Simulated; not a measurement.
## H_O (+1) in a 36-atom cell of ThTi2O6 (C2/m)

How does the lattice of ThTi2O6 (C2/m) respond to H_O at charge +1, and which states lie at the filling edge? The model is a cell of 36 host atoms with 1 O taken out and 1 H put in.

Main program and level: unnamed code; plane-wave PAW DFT, PBEsol; relaxation and single points of a defect supercell at fixed charge in a uniform background.

## Step 1: The structure

The cell holds 36 atoms: 4 Th, 8 Ti, 23 O and 1 H. Its edges and angles: a = 7.981 Å, b = 8.814 Å, c = 10.563 Å, α = 47.6°, β = 103.6°, γ = 77.8°. It derives from ThTi2O6 (space group C2/m). Nearest the centre at fractional (0.332, 0.357, 0.668): H30 at 0.00 Å, Ti6 at 1.85 Å, Ti10 at 2.04 Å, Th4 at 2.31 Å, O26 at 2.45 Å, O14 at 2.70 Å, O22 at 2.74 Å, O20 at 2.96 Å. The cell carries charge +1.

Screening for the image-charge correction: ε∞ = principal values (5.17, 5.68, 5.77), ε0 = principal values (19.82, 32.71, 40.56), from a response run on this crystal (DFPT, PBEsol) at that run's own cell.

The cell's shortest repeat is 7.6 Å.

## Step 2: Geometry, PBEsol

Random displacements of about 0.05 Å break the site symmetry at the start, so that the relaxation can reach a distorted minimum if there is one. Forces are taken at the zone centre alone. The cell holds 1 electron fewer than the neutral one, with a uniform background that keeps it neutral on the whole.

qp1.relax/input.yaml reads:

```yaml
crystal:
  lattice:
    - [-3.45695774, 3.80888117, 6.10237133]
    - [6.39536449, 0.0, 6.06550118]
    - [9.85232223, 3.80888117, -0.03687014]
  atoms:
    - { symbol: Th, position: [0.0, 0.0, 0.0] }
    - { symbol: Th, position: [0.0, 0.0, 0.5] }
    - { symbol: Th, position: [0.5, 0.5, 0.0] }
    - { symbol: Th, position: [0.5, 0.5, 0.5] }
    - { symbol: Ti, position: [0.21492243, 0.39172326, 0.28507757] }
    - { symbol: Ti, position: [0.21492243, 0.39172326, 0.78507757] }
    - { symbol: Ti, position: [0.71492243, 0.89172326, 0.28507757] }
    - { symbol: Ti, position: [0.71492243, 0.89172326, 0.78507757] }
    - { symbol: Ti, position: [0.28507757, 0.10827674, 0.21492243] }
    - { symbol: Ti, position: [0.28507757, 0.10827674, 0.71492243] }
    - { symbol: Ti, position: [0.78507757, 0.60827674, 0.21492243] }
    - { symbol: Ti, position: [0.78507757, 0.60827674, 0.71492243] }
    - { symbol: O, position: [0.43689662, 0.16078592, 0.06310338] }
    - { symbol: O, position: [0.43689662, 0.16078592, 0.56310338] }
    - { symbol: O, position: [0.93689662, 0.66078592, 0.06310338] }
    - { symbol: O, position: [0.93689662, 0.66078592, 0.56310338] }
    - { symbol: O, position: [0.06310338, 0.33921408, 0.43689662] }
    - { symbol: O, position: [0.06310338, 0.33921408, 0.93689662] }
    - { symbol: O, position: [0.56310338, 0.83921408, 0.43689662] }
    - { symbol: O, position: [0.56310338, 0.83921408, 0.93689662] }
    - { symbol: O, position: [0.27434707, 0.61943501, 0.22565293] }
    - { symbol: O, position: [0.27434707, 0.61943501, 0.72565293] }
    - { symbol: O, position: [0.77434707, 0.11943501, 0.22565293] }
    - { symbol: O, position: [0.77434707, 0.11943501, 0.72565293] }
    - { symbol: O, position: [0.16786483, 0.14309006, 0.33213517] }
    - { symbol: O, position: [0.16786483, 0.14309006, 0.83213517] }
    - { symbol: O, position: [0.66786483, 0.64309006, 0.33213517] }
    - { symbol: O, position: [0.66786483, 0.64309006, 0.83213517] }
    - { symbol: O, position: [0.33213517, 0.35690994, 0.16786483] }
    - { symbol: O, position: [0.33213517, 0.35690994, 0.66786483] }
    - { symbol: O, position: [0.83213517, 0.85690994, 0.16786483] }
    - { symbol: O, position: [0.83213517, 0.85690994, 0.66786483] }
    - { symbol: O, position: [0.22565293, 0.88056499, 0.27434707] }
    - { symbol: O, position: [0.22565293, 0.88056499, 0.77434707] }
    - { symbol: O, position: [0.72565293, 0.38056499, 0.27434707] }
    - { symbol: O, position: [0.72565293, 0.38056499, 0.77434707] }
  supercell: [1, 1, 1]
  defects: [{ substitution: { at: 29, symbol: H } }]
total_charge: 1
basis:
  ecutwfc: 420
  xc_grid: 2
hamiltonian:
  xc: pbesol
kpoints:
  mp_grid: { grid: [1, 1, 1] }
scf:
  occupations: { method: fixed }
  max_iter: 80
output:
  forces: true
  charged_corrections:
    epsilon: [[5.55, 0.0, 0.29], [0.0, 5.68, 0.0], [0.29, 0.0, 5.39]]
    static_epsilon: [[24.63, 0.0, 6.23], [0.0, 40.56, 0.0], [6.23, 0.0, 27.9]]
relax:
  f_tol: 0.02
  max_steps: 80
  random_displacement: { amplitude: 0.05, seed: 4272 }
checkpoint:
  write: "../qp1.relax.run"
  compress: false
  write_wavefunctions: true
  write_every: 100000
```

The run is started by

```
> dft run input.yaml --threads 4 --pin off --max-ram 7536MiB --backend cpu --events-out ev --progress --plain --runs-dir out
```

Numbers of over 12 decimals in the logs are rounded to 6 here.

Log:

```text
[... repeated set-up lines and file paths are left out, and long positions are rounded to six places ...]
Engine: dft, aarch64-unknown-linux-gnu
Pseudopotentials: kind: paw
Pseudopotential: Th, paw, valence charge 12, recommended cutoff 420 eV (normal), Th.paw
Pseudopotential: Ti, paw, valence charge 12, recommended cutoff 420 eV (normal), Ti.paw
Pseudopotential: O, paw, valence charge 6, recommended cutoff 420 eV (normal), O.paw
Pseudopotential: H, paw, valence charge 1, recommended cutoff 420 eV (normal), H.paw
Functional definition: PBEsol
  exchange = pbesol_x
  correlation = pbesol_c
Crystal: 36 atoms, lattice volume = 457.028 Å³
Basis set: ecut = 420 eV, 8965 PW (Γ), exchange–correlation on 108×120×144 points (8 copies of the dense FFT grid, shifted against one another)
Bands: 177, of which v1, the nominal top of the filled ones, is band 141 counted from 1 (140 counted from 0)
Symmetry: 1 space group operations
k-points: 1
Non-local potential: Th, projectors of the file, l = 0: 3, l = 1: 2, l = 2: 2, l = 3: 3
Non-local potential: Ti, projectors of the file, l = 0: 3, l = 1: 2, l = 2: 3, l = 3: 1
Non-local potential: O, projectors of the file, l = 0: 2, l = 1: 2, l = 2: 1
Non-local potential: H, projectors of the file, l = 0: 2, l = 1: 1
PAW form: soft (Blöchl's): semilocal exchange-correlation on the pseudo side does not see the compensation charge
PAW frozen core: Th, regenerated for the run's functional, and the local potential with it (the file was generated under x = pbe(κ = 0.804, μ = 0.219515), c = pbe(β = 0.066725))
PAW frozen core: Ti, regenerated for the run's functional, and the local potential with it (the file was generated under x = pbe(κ = 0.804, μ = 0.219515), c = pbe(β = 0.066725))
PAW frozen core: O, regenerated for the run's functional, and the local potential with it (the file was generated under x = pbe(κ = 0.804, μ = 0.219515), c = pbe(β = 0.066725))
PAW one-centre angular grid: Th, 590 points (default); XC on 64 Gauss nodes
PAW one-centre angular grid: Ti, 590 points (default); XC on 64 Gauss nodes
PAW one-centre angular grid: O, 110 points (default); XC on 64 Gauss nodes
PAW one-centre angular grid: H, 110 points (default); XC on 64 Gauss nodes
Initial density: superposition of atomic densities (neutral atoms scaled as one to the charged cell's electrons: chi_scale 0, normalization atom), corrected by the library's trained network
Initial wavefunctions: pseudopotential atomic-orbital guess
Functional: x = pbesol(κ = 0.804, μ = 0.123457), c = pbesol(β = 0.046)
SCF iter   1: F=—  HF=-85000.607949 eV  |F-HF|=—  |Δ(HF+E_count)|=         —  Δρ=1.61e-2  dr2=1.47e0  ethr=1.77e-3  ⟨swp⟩=4.0  Hψ=566  notcnv=0  defer=33
preconditioner: auto → Resta (q_TF=auto, 2.517 Å⁻¹)  ε∞=6.3  [insulator: Δε(μ)=2.749 eV  Ē_g=10.919 eV  n_scr=126 (ndim 8)  ℏωp=25.2 eV  f_vac=0.079  ε∞_Penn≈6.3]
SCF iter   2: F=—  HF=-85000.408492 eV  |F-HF|=—  |Δ(HF+E_count)|=   1.99e-1  Δρ=8.65e-3  dr2=3.37e-1  ethr=5.22e-4  ⟨swp⟩=2.0  Hψ=266  notcnv=0  defer=33
SCF iter   3: F=—  HF=-85000.352783 eV  |F-HF|=—  |Δ(HF+E_count)|=   5.57e-2  Δρ=2.33e-3  dr2=4.00e-2  ethr=1.19e-4  ⟨swp⟩=2.0  Hψ=224  notcnv=0  defer=32
SCF iter   4: F=—  HF=-85000.346558 eV  |F-HF|=—  |Δ(HF+E_count)|=   6.22e-3  Δρ=9.81e-4  dr2=9.62e-3  ethr=1.42e-5  ⟨swp⟩=3.0  Hψ=276  notcnv=0  defer=34
SCF iter   5: F=—  HF=-85000.345378 eV  |F-HF|=—  |Δ(HF+E_count)|=   1.18e-3  Δρ=4.99e-4  dr2=1.63e-3  ethr=3.41e-6  ⟨swp⟩=3.0  Hψ=251  notcnv=0  defer=34
SCF iter   6: F=—  HF=-85000.345237 eV  |F-HF|=—  |Δ(HF+E_count)|=   1.41e-4  Δρ=3.17e-4  dr2=4.92e-4  ethr=5.79e-7  ⟨swp⟩=2.0  Hψ=276  notcnv=0  defer=34
SCF iter   7: F=—  HF=-85000.345224 eV  |F-HF|=—  |Δ(HF+E_count)|=   1.27e-5  Δρ=9.04e-5  dr2=4.25e-5  ethr=1.75e-7  ⟨swp⟩=2.0  Hψ=244  notcnv=0  defer=34
SCF iter   8: F=—  HF=-85000.345247 eV  |F-HF|=—  |Δ(HF+E_count)|=   2.27e-5  Δρ=7.53e-5  dr2=2.86e-5  ethr=3.55e-9  ⟨swp⟩=5.0  Hψ=579  notcnv=0
SCF iter   9: F=-85000.345247 eV  HF=-85000.345248 eV  |F-HF|=3.33e-7  |Δ(HF+E_count)|=   8.83e-7  Δρ=2.54e-5  dr2=3.64e-6  ethr=3.55e-9  ⟨swp⟩=2.0  Hψ=554  notcnv=0
SCF 1 converged in 9 iterations: F = -85000.345247 eV  dr2 = 3.64e-6
  greatest PAW one-centre occupation: 0.999 electrons in one spin orbital (limit 2), on the Ti atom at site 11 (counted from 0), in its partial waves of l = 0
relax step   1: F+E_penalty+E_count = -85000.34524721 eV  Δ(F+E_penalty+E_count) = +0.000e0 eV  max|allowed force component| = 1.935e0 eV/Å  Δτ_max = 0.0000 Å  (9 SCF iters, dr2 threshold 1.00e-5 eV, accepted)
[... the SCF cycles and remarks between the steps are left out from here to the last step ...]
relax step   2: F+E_penalty+E_count = -85001.03542798 eV  Δ(F+E_penalty+E_count) = -6.902e-1 eV  max|allowed force component| = 1.118e0 eV/Å  Δτ_max = 0.1955 Å  (7 SCF iters, dr2 threshold 1.00e-4 eV, accepted)
relax step   3: F+E_penalty+E_count = -85001.26998999 eV  Δ(F+E_penalty+E_count) = -2.346e-1 eV  max|allowed force component| = 6.129e-1 eV/Å  Δτ_max = 0.2000 Å  (7 SCF iters, dr2 threshold 7.81e-5 eV, accepted)
relax step   4: F+E_penalty+E_count = -85001.07453195 eV  Δ(F+E_penalty+E_count) = +1.955e-1 eV  max|allowed force component| = 2.118e0 eV/Å  Δτ_max = 0.2000 Å  (7 SCF iters, dr2 threshold 1.00e-4 eV, rejected (line search))
relax step   5: F+E_penalty+E_count = -85001.37004263 eV  Δ(F+E_penalty+E_count) = -1.001e-1 eV  max|allowed force component| = 2.223e-1 eV/Å  Δτ_max = 0.0980 Å  (10 SCF iters, accepted)
relax step   6: F+E_penalty+E_count = -85001.38282371 eV  Δ(F+E_penalty+E_count) = -1.278e-2 eV  max|allowed force component| = 7.290e-2 eV/Å  Δτ_max = 0.0427 Å  (7 SCF iters, dr2 threshold 6.50e-6 eV, accepted)
relax step   7: F+E_penalty+E_count = -85001.38477518 eV  Δ(F+E_penalty+E_count) = -1.951e-3 eV  max|allowed force component| = 4.187e-2 eV/Å  Δτ_max = 0.0277 Å  (7 SCF iters, dr2 threshold 5.71e-7 eV, accepted)
relax step   8: F+E_penalty+E_count = -85001.38505045 eV  Δ(F+E_penalty+E_count) = -2.753e-4 eV  max|allowed force component| = 2.697e-2 eV/Å  Δτ_max = 0.0052 Å  (7 SCF iters, accepted)
SCF iter   1: F=—  HF=-85001.384887 eV  |F-HF|=—  |Δ(HF+E_count)|=         —  Δρ=1.91e-4  dr2=1.64e-4  ethr=3.78e-7  ⟨swp⟩=4.0  Hψ=346  notcnv=0  defer=34
SCF iter   2: F=—  HF=-85001.384889 eV  |F-HF|=—  |Δ(HF+E_count)|=   1.88e-6  Δρ=9.76e-5  dr2=3.54e-5  ethr=5.82e-8  ⟨swp⟩=2.0  Hψ=265  notcnv=0  defer=28
SCF iter   3: F=—  HF=-85001.385136 eV  |F-HF|=—  |Δ(HF+E_count)|=   2.47e-4  Δρ=5.09e-5  dr2=1.31e-5  ethr=1.25e-8  ⟨swp⟩=2.0  Hψ=250  notcnv=0  defer=28
SCF iter   4: F=—  HF=-85001.385134 eV  |F-HF|=—  |Δ(HF+E_count)|=   2.21e-6  Δρ=1.20e-5  dr2=6.62e-7  ethr=4.64e-9  ⟨swp⟩=2.0  Hψ=231  notcnv=0  defer=28
SCF iter   5: F=—  HF=-85001.385134 eV  |F-HF|=—  |Δ(HF+E_count)|=   1.09e-8  Δρ=5.89e-6  dr2=1.71e-7  ethr=2.35e-10  ⟨swp⟩=2.0  Hψ=243  notcnv=0  defer=28
SCF iter   6: F=-85001.385134 eV  HF=-85001.385134 eV  |F-HF|=5.60e-9  |Δ(HF+E_count)|=   2.84e-8  Δρ=2.59e-6  dr2=3.71e-8  ethr=3.55e-11  ⟨swp⟩=4.0  Hψ=564  notcnv=0
SCF 9 converged in 6 iterations: F = -85001.385134 eV  dr2 = 3.71e-8
relax step   9: F+E_penalty+E_count = -85001.38513396 eV  Δ(F+E_penalty+E_count) = -8.351e-5 eV  max|allowed force component| = 1.018e-2 eV/Å  Δτ_max = 0.0030 Å  (6 SCF iters, accepted)
NSCF: frozen V_eff on 1 k-points
the band table was solved once a step of the walk had ended and its energy, with any forces and stress, was formed, with the checks that follow a solve (877 applications of the Hamiltonian). They found nothing against the state; [...]
SCF converged after 6 iterations
Free energy (F): -85001.385134 eV
Harris-Foulkes:  -85001.385134 eV  (|F-HF|=5.60e-9)
Internal energy: -85001.385134 eV  (E = F + TS)
E sigma→0 (E₀):  -85001.385134 eV
Fermi energy:    8.372916 eV
--- Per-component energies (eV) ---
  E_band       = -1759.623829
  E_kinetic    = 7121.341464
  E_local      = -19584.610823  (includes V_loc(G=0)·N_el)
  E_nonlocal   = 1778.532412
  E_hartree    = 7560.841448
  E_xc         = -4010.727979
  E_vxc        = -3855.695714  (∫ρ·V_xc dr)
  E_paw        = -59156.576426  (= ΣΔE_a)
  E_vpaw       = -2340.929511  (= ΣTr[D̂ρ^β])
  E_aug_tail   = 0.056080  (compensation charges beyond the density's cutoff)
  E_ewald      = -18712.717321
  E_core_change = 2.476011  (= ΣΔE_core)
  E_smearing   = -0.000000  (= −TS)
  E_closure    = 0.000000  (closes the sum)
  E_deformation_potential = 18.543608  (in the stress; not in F)
  Σ components = -85001.385134   (vs F -85001.385134, Δ=0.00e0)
--- Forces (eV/Å), atoms counted from 1 ---
  atom   1  Th    -0.00056462    -0.00722375    -0.00127167
  atom   2  Th     0.00155941    -0.00869656    -0.00036925
  atom   3  Th     0.00093880     0.00976258    -0.00212515
  atom   4  Th    -0.00615051     0.00680765     0.00859288
  atom   5  Ti     0.00118015    -0.00495318    -0.00208806
  atom   6  Ti     0.00634698     0.00064753    -0.00017239
  atom   7  Ti    -0.00230194    -0.00221789     0.00001331
  atom   8  Ti     0.00058882     0.00524585     0.00139711
  atom   9  Ti    -0.00426399    -0.00182946     0.00812506
  atom  10  Ti    -0.00043445    -0.00089816    -0.00296205
  atom  11  Ti     0.00847457    -0.00090939    -0.01017945
  atom  12  Ti    -0.00453254     0.00150364    -0.00032284
  atom  13  O     -0.00116639    -0.00308998    -0.00298680
  atom  14  O      0.00259278    -0.00254149     0.00241362
  atom  15  O     -0.00383694     0.00146707     0.00189533
  atom  16  O     -0.00083191     0.00531686     0.00104733
  atom  17  O     -0.00203302     0.00155740     0.00288374
  atom  18  O      0.00278436     0.00193706    -0.00135019
  atom  19  O      0.00327030    -0.00181284     0.00087132
  atom  20  O     -0.00184225     0.00051336     0.00200870
  atom  21  O      0.00097536     0.00116336     0.00112416
  atom  22  O     -0.00207954    -0.00165428     0.00111142
  atom  23  O      0.00151322    -0.00030108    -0.00128893
  atom  24  O      0.00175411    -0.00047236    -0.00109866
  atom  25  O      0.00251499     0.00100634    -0.00238819
  atom  26  O     -0.00096041    -0.00032179     0.00098564
  atom  27  O     -0.00370138     0.00013916     0.00078457
  atom  28  O      0.00252734    -0.00068420     0.00007933
  atom  29  O     -0.00018359    -0.00088201    -0.00267635
  atom  30  H     -0.00061741     0.00018324    -0.00295959
  atom  31  O      0.00086878     0.00031499     0.00202236
  atom  32  O     -0.00156653     0.00026170     0.00208713
  atom  33  O      0.00037574     0.00046997    -0.00322196
  atom  34  O     -0.00247383    -0.00017347    -0.00351566
  atom  35  O      0.00031911     0.00063009     0.00488833
  atom  36  O      0.00095901    -0.00021635    -0.00131641
  max |Σ_I F_I| component: 4.96e-5 eV/Å
--- Charged-cell corrections in eV (Makov–Payne, q = +1.000 e, ε = [[24.630, 0.000, 6.230], [0.000, 40.560, 0.000], [6.230, 0.000, 27.900]]) ---
  F (periodic)     = -85001.385134  (uncorrected; the corrections below are reported, never added to it)
  E_corr1          = +0.087457  (monopole, q²α_M/2ε̄L, of the cell on which ε is isotropic)
  F Makov-Payne    = -85001.297677  (F + E_corr1; no measured alignment; for a localised charge, not one spread in a band: unchecked)
  no potential alignment in this run, which stands beside a crystal: run the host's input off dft write-host-input, and read the two finished runs by dft place-levels (neither reads a slab, a wire or a sheet, whose cell leaves a vacuum)
--- Band table (eV) ---
  k-point 0: bands = ["-47.4638", "-47.4056", "-47.3782", "-47.3715", [... 169 left out ...] "13.9585", "14.0255", "14.0260", "14.0875"]
--- Relaxed structure (9 steps of the walk, 8 accepted, 0 SCFs on fresh bases) ---
  F+E_penalty+E_count = -85001.38513396 eV   max|allowed force component| = 1.018e-2 eV/Å
  atoms:
    - { symbol: Th, position: [-0.001503, 0.000557, 0.000773] }
    - { symbol: Th, position: [-0.000931, -0.006009, 0.497242] }
    - { symbol: Th, position: [0.501989, 0.491062, 0.000118] }
    - { symbol: Th, position: [0.501816, 0.504430, 0.497355] }
    - { symbol: Ti, position: [0.215044, 0.397590, 0.283456] }
    - { symbol: Ti, position: [0.205404, 0.388225, 0.793827] }
    - { symbol: Ti, position: [0.715273, 0.889725, 0.284003] }
    - { symbol: Ti, position: [0.715753, 0.896871, 0.784194] }
    - { symbol: Ti, position: [0.285849, 0.104857, 0.221601] }
    - { symbol: Ti, position: [0.282829, 0.096936, 0.716458] }
    - { symbol: Ti, position: [0.784134, 0.604569, 0.215148] }
    - { symbol: Ti, position: [0.777628, 0.613105, 0.713357] }
    - { symbol: O, position: [0.435967, 0.164283, 0.063685] }
    - { symbol: O, position: [0.434409, 0.178017, 0.564836] }
    - { symbol: O, position: [0.938335, 0.667187, 0.060878] }
    - { symbol: O, position: [0.935495, 0.664616, 0.563265] }
    - { symbol: O, position: [0.064237, 0.337528, 0.437267] }
    - { symbol: O, position: [0.060927, 0.337469, 0.938276] }
    - { symbol: O, position: [0.561261, 0.834472, 0.437961] }
    - { symbol: O, position: [0.561963, 0.839872, 0.934950] }
    - { symbol: O, position: [0.276428, 0.624212, 0.222782] }
    - { symbol: O, position: [0.279389, 0.611046, 0.719789] }
    - { symbol: O, position: [0.778452, 0.116236, 0.220842] }
    - { symbol: O, position: [0.776471, 0.124211, 0.722749] }
    - { symbol: O, position: [0.171988, 0.141759, 0.337717] }
    - { symbol: O, position: [0.172878, 0.152503, 0.826518] }
    - { symbol: O, position: [0.666491, 0.641426, 0.332674] }
    - { symbol: O, position: [0.661456, 0.652244, 0.827210] }
    - { symbol: O, position: [0.334061, 0.354779, 0.170375] }
    - { symbol: H, position: [0.326782, 0.353552, 0.672220] }
    - { symbol: O, position: [0.831484, 0.853474, 0.167754] }
    - { symbol: O, position: [0.828866, 0.859882, 0.665227] }
    - { symbol: O, position: [0.223557, 0.879776, 0.276992] }
    - { symbol: O, position: [0.225522, 0.874513, 0.773721] }
    - { symbol: O, position: [0.727426, 0.378323, 0.271738] }
    - { symbol: O, position: [0.722223, 0.381084, 0.775653] }
```

Elapsed: 20 s, on 4 threads of Arm Neoverse V1, shared host; peak memory 0.62 GiB.

Step by step:

```csv
step,energy less that of the first step (eV),largest force component (eV/Å)
1,0.0000,1.9346
2,-0.6902,1.1179
3,-0.9247,0.6129
4,-0.7293,2.1177
5,-1.0248,0.2223
6,-1.0376,0.0729
7,-1.0395,0.0419
8,-1.0398,0.0270
9,-1.0399,0.0102
```

Relaxation step 4 was tried and not accepted.

The atoms that moved most (Å, from the sites as typed, ahead of the random displacement, the mean shift of all atoms taken out):

```csv
atom,dx,dy,dz,length
O14,0.135,0.000,0.092,0.163
O22,-0.130,0.000,-0.017,0.131
Ti6,0.096,0.000,-0.077,0.123
Ti10,-0.050,0.000,-0.080,0.094
O26,-0.013,0.001,0.091,0.092
O23,-0.083,0.000,0.009,0.083
Th3,-0.064,0.011,-0.039,0.076
Th2,-0.063,-0.011,-0.039,0.075
```

The relaxed structure:

```xyz
36
Lattice="-3.4570 3.8089 6.1024 6.3954 0.0000 6.0655 9.8523 3.8089 -0.0369" Properties=species:S:1:pos:R:3 pbc="T T T"
Th    0.0164   -0.0028   -0.0058
Th    4.8638    1.8904   -0.0605
Th    1.4063    1.9125    6.0419
Th    6.3914    3.8057    6.1036
Ti    4.5920    1.8987    3.7134
Ti    9.5938    3.8059    3.5790
Ti    6.0155    3.8061    9.7510
Ti   10.9876    5.7131    9.7788
Ti    1.8657    1.9328    2.3722
Ti    6.7010    3.8062    2.2875
Ti    3.2754    3.8061    8.4442
Ti    8.2610    5.6790    8.4379
O     0.1710    1.9031    3.6545
O     5.2017    3.8060    3.7099
O     1.6229    3.8059    9.7707
O     6.5660    5.7086    9.7192
O     6.2446    1.9102    2.4232
O    11.1918    3.8058    2.3841
O     7.7114    3.8059    8.4704
O    12.6400    5.7016    8.4891
O     5.2314    1.9014    5.4648
O    10.0336    3.8057    5.3847
O     0.2281    3.8062    5.4473
O     5.2309    5.7104    5.4651
O     3.6393    1.9414    1.8969
O     8.5208    3.8066    1.9495
O     5.0757    3.8057    7.9455
O    10.0347    5.6702    7.9621
O     2.7927    1.9213    4.1842
H     7.7544    3.8051    4.1138
O     4.2366    3.8060   10.2446
O     9.1879    5.6908   10.2491
O     7.5827    1.9065    6.6903
O    12.4362    3.8060    6.6521
O     2.5821    3.8057    6.7237
O     7.5825    5.7052    6.6901
```

The largest force component ends at 0.0102 eV/Å, within the tolerance of 0.02 eV/Å. The energy fell by 1.04 eV, counted from the randomly displaced start.

Neighbours of H30 at the end:

```csv
atom,distance (Å)
Ti6,1.916
Ti10,2.108
O26,2.296
Th4,2.412
O14,2.584
O22,2.610
O17,2.954
O20,2.955
O16,3.004
O13,3.005
```

[end of part 1 of 2]

[Logs are printed without paths, hosts, clocks, repeated set-up lines and the standing remarks that a program may print on its own settings, such as how far it seeks lower states.]

[Hosts, paths, dates, database ids (printed as entryN), source tags and the programs' standing remarks are cut or masked in the printed files.]

[A defect's name tells the site on which it was built; relaxed atoms can leave that site.]

[For some hosts the program warned that the k-mesh of the response run may be too coarse for force constants and the static dielectric constant; such warnings are not shown here.]
